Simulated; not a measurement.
# Be2C (Fm-3m):Pd_Be, thermodynamic levels from a 81-atom cell, part 2 of 2

Wanted: the transition levels of a substitutional impurity in Be2C (Fm-3m), from a cell of 81 host atoms with 1 Be taken out and 1 Pd put in.

Place-levels on PBE runs: charge-transition levels and formation energies with image-charge correction and potential alignment at the atomic sites.

So far. Step 3 (Placing the levels, PBE): Under PBE the gap is 1.17 eV, (+1/0) 0.00 (with band filling), (0/−1) 0.21 eV.

**4. Placing the levels, LDA**

Level of this step: place-levels on LDA runs: charge-transition levels and formation energies with image-charge correction and potential alignment at the atomic sites.

LDA on the same structure is run to see how far the result rests on the functional, though not on the errors that semilocal functionals share; the sampling changes too, to the zone centre alone, so differences hold both changes.

qm1_M1.lda/input.yaml reads:

```yaml
crystal:
  checkpoint: "../qm1_M1.relax.run"
  host: checkpoint
total_charge: -1
basis:
  ecutwfc: 420
  xc_grid: 2
hamiltonian:
  xc: lda
kpoints:
  mp_grid: { grid: [1, 1, 1] }
magnetization:
  spin_polarized: true
  initial_magnetization: 1
  spin_locking: { lock_magnetization: hard }
scf:
  occupations: { method: fermi_dirac, width: 0.01 }
  max_iter: 60
output:
  forces: true
  eigenvalues: true
  charged_corrections:
    epsilon: 6.98
    static_epsilon: 14.93
    defect_position: [0.416667, 0.416667, 0.416667]
checkpoint:
  write: "../qm1_M1.lda.run"
  compress: false
  write_wavefunctions: false
  write_every: 100000
```

Wall time 34 s (2 threads of Arm Neoverse N1, shared host); peak memory 0.95 GiB.

levels.lda.yaml reads:

```yaml
host:
  run: host.lda.run
states: [qm1_M1.lda.run, q0.lda.run, qp1_M1.lda.run]
geometry_from:
  qm1_M1.lda.run: qm1_M1.relax.run
  q0.lda.run: q0.relax_smeared.run
  qp1_M1.lda.run: qp1_M1.relax.run
chemical_potentials:
  Be:
    energy: -88.236879
    dataset: <sha256 of the dataset>
  Pd:
    energy: -6844.5797
    dataset: "<sha256 of the dataset>"
```

The run is started by

```console
> dft place-levels levels.lda.yaml -- --threads 2 --pin off --max-ram 3768MiB
```

Numbers of over 12 decimals in the logs are rounded to 6 here.

The log of the run:

```text
(+1/0) 0.207 eV above the valence edge, 0.868 eV under the conduction edge
(0/-1) 0.475 eV above the valence edge, 0.600 eV under the conduction edge
formation energy of charge +1: +3.237 eV with the Fermi level at the valence edge
formation energy of charge 0: +3.444 eV with the Fermi level at the valence edge
formation energy of charge -1: +3.919 eV with the Fermi level at the valence edge
  edges by lda of host.levels_from (<dir>), its mesh sampled to repeats of 9.18 Å (the valence edge -0.000 eV and the conduction edge -1.292 eV from those of the host's own run), gap 1.075 eV; the host is sampled to repeats of 9.18 Å
[... the lines on each state left out ...]
```

It took 2.2 s on 2 threads.

Under LDA the gap is 1.08 eV, (+1/0) 0.21, (0/−1) 0.47 eV; the stage before (PBE, at other k-points) gave a gap of 1.17 eV and levels within 0.26 eV of these.

**5. Levels against the band edges, PBEsol**

PBEsol on the same structure is run to see how far the result rests on the functional, though not on the errors that semilocal functionals share.

qm1_M1.pbesol/input.yaml, as its differences from qm1_M1.lda/input.yaml of step 4:

```diff
@@ -8,3 +8,3 @@
 hamiltonian:
-  xc: lda
+  xc: pbesol
 kpoints:
@@ -26,3 +26,4 @@
 checkpoint:
-  write: "../qm1_M1.lda.run"
+  read: "../qm1_M1.relax.run"
+  write: "../qm1_M1.pbesol.run"
   compress: false
```

Elapsed: 27 s, on 2 threads; peak memory 0.99 GiB; 53 s of CPU time.

levels.pbesol.yaml reads:

```yaml
host:
  run: host.pbesol.run
states: [qm1_M1.pbesol.run, q0.pbesol.run, qp1_M1.pbesol.run]
geometry_from:
  qm1_M1.pbesol.run: qm1_M1.relax.run
  q0.pbesol.run: q0.relax_smeared.run
  qp1_M1.pbesol.run: qp1_M1.relax.run
chemical_potentials:
  Be:
    energy: -90.352386
    dataset: <sha256 of the dataset>
  Pd:
    energy: -6906.641786
    dataset: "<sha256 of the dataset>"
```

The run is started by

```console
> dft place-levels levels.pbesol.yaml -- --threads 2 --pin off --max-ram 3768MiB
```

The log of the run:

```text
(+1/0) 0.212 eV above the valence edge, 0.752 eV under the conduction edge
(0/-1) 0.465 eV above the valence edge, 0.500 eV under the conduction edge
formation energy of charge +1: +3.420 eV with the Fermi level at the valence edge
formation energy of charge 0: +3.633 eV with the Fermi level at the valence edge
formation energy of charge -1: +4.097 eV with the Fermi level at the valence edge
  edges by pbesol of host.levels_from (<dir>), its mesh sampled to repeats of 9.18 Å (the valence edge -0.000 eV and the conduction edge -1.308 eV from those of the host's own run), gap 0.964 eV; the host is sampled to repeats of 9.18 Å
[... the lines on each state left out ...]
```

It took 2.4 s on 2 threads.

Under PBEsol the gap is 0.96 eV, (+1/0) 0.21, (0/−1) 0.46 eV; the stage before (LDA) gave a gap of 1.08 eV and levels within 0.01 eV of these.

**6. What a wrong or other choice does**

A choice is tested by changing it alone.

levels.try0.yaml is levels.point.yaml with these lines changed:

```diff
+epsilon: 500.0
+static_epsilon: 500.0
```

The run is started by

```console
> dft place-levels levels.try0.yaml -- --threads 2 --pin off --max-ram 3768MiB
```

The log of the run:

```text
[...]
(0/-1) 0.102 eV above the valence edge, 1.068 eV under the conduction edge
formation energy of charge +1: +5.844 eV with the Fermi level at the valence edge
formation energy of charge 0: +5.839 eV with the Fermi level at the valence edge
formation energy of charge -1: +5.941 eV with the Fermi level at the valence edge
[...]
[... the lines on each state left out ...]
```

Wall time 1.1 s (2 threads of Arm Neoverse N1, shared host).

The change: a very large dielectric constant, which removes the point-charge term and changes the alignment.

Levels in eV above the valence top; the changed ones are not the defect's:

```
           gap (eV)  (+1/0)  (0/−1)
  changed      1.17    0.00    0.10
as set up      1.17    0.00    0.21
```

The largest shift is 0.11 eV, band-filling terms included.

**7. Cost and result**

Levels between neighbouring charges, in eV above each run's own valence top:

```
                                             gap (eV)  (+1/0)  (0/−1)  CPU time a state at this stage (restarts are quicker than cold starts)
                    PBE, 2×2×2 shifted mesh      1.17    0.00    0.21                                                                 7.9 min
   LDA on PBE structures, zone centre alone      1.08    0.21    0.47                                                                    53 s
PBEsol on PBE structures, zone centre alone      0.96    0.21    0.46                                                                    47 s
```

**8. Summary of results**

| Property | Result |
| --- | --- |
| gap of the host | 1.17 eV (PBE) |
| level (plus 1/0) | 0.00 eV below the valence top (-0.19 eV above the valence top without the band-filling term) |
| level (0/minus 1) | 0.21 eV above the valence top |
| lowest of the charges placed, just above the valence top (0.02 eV) | 0 |
| lowest of the charges placed, just below the conduction bottom (0.02 eV) | −1 |
| lowest formation energy at mid-gap of the charges run, Be-rich | 5.47 eV |
| lowest formation energy at mid-gap of the charges run, C-rich | 5.05 eV |

Of the charges placed (−1, 0 and +1), the lowest changes at 0.21 eV (0/−1) above the valence top, in a gap of 1.17 eV. (0/−1) lies nearer to a band edge than the share of the finite-size correction in it (0.28 eV), and that correction holds for a localised charge alone. Charges below −1 were not placed, so these runs say nothing of levels that involve them. States placed: +1 at 1 μB; 0 at 0 μB; −1 at 1 μB. Other spin states or structures, where not listed, weren't placed. The program finds carriers beyond a band edge of the host and adds a band-filling term at charge +1 (-0.18 eV); steps to such a charge show no bound level, and a defect level inside a band would be read the same way. Pd is taken at its element; compounds, which aren't counted here, bound the chemical potentials and would shift these formation energies. Charge 0 ran without spin polarisation alone, with filled and empty levels under 1 eV apart; a triplet, if lower, would move its levels. What this leaves open: PBE makes the gap too small and tends to spread out bound carriers; spin–orbit coupling, which can matter with heavy atoms, is left out; force components of up to 0.70 eV/Å remain in a run at the final settings.

[Logs are printed without paths, hosts, clocks, repeated set-up lines and the standing remarks that a program may print on its own settings, such as how far it seeks lower states.]

[Hosts, paths, dates, database ids (printed as entryN), source tags and the programs' standing remarks are cut or masked in the printed files.]

[Where a table of states has a column of steps, it counts the stored structures, which are thinned; the runs took as many ionic steps or more.]

[A defect's name tells the site on which it was built; relaxed atoms can leave that site.]

[For some hosts the program warned that the k-mesh of the response run may be too coarse for force constants and the static dielectric constant; such warnings are not shown here.]
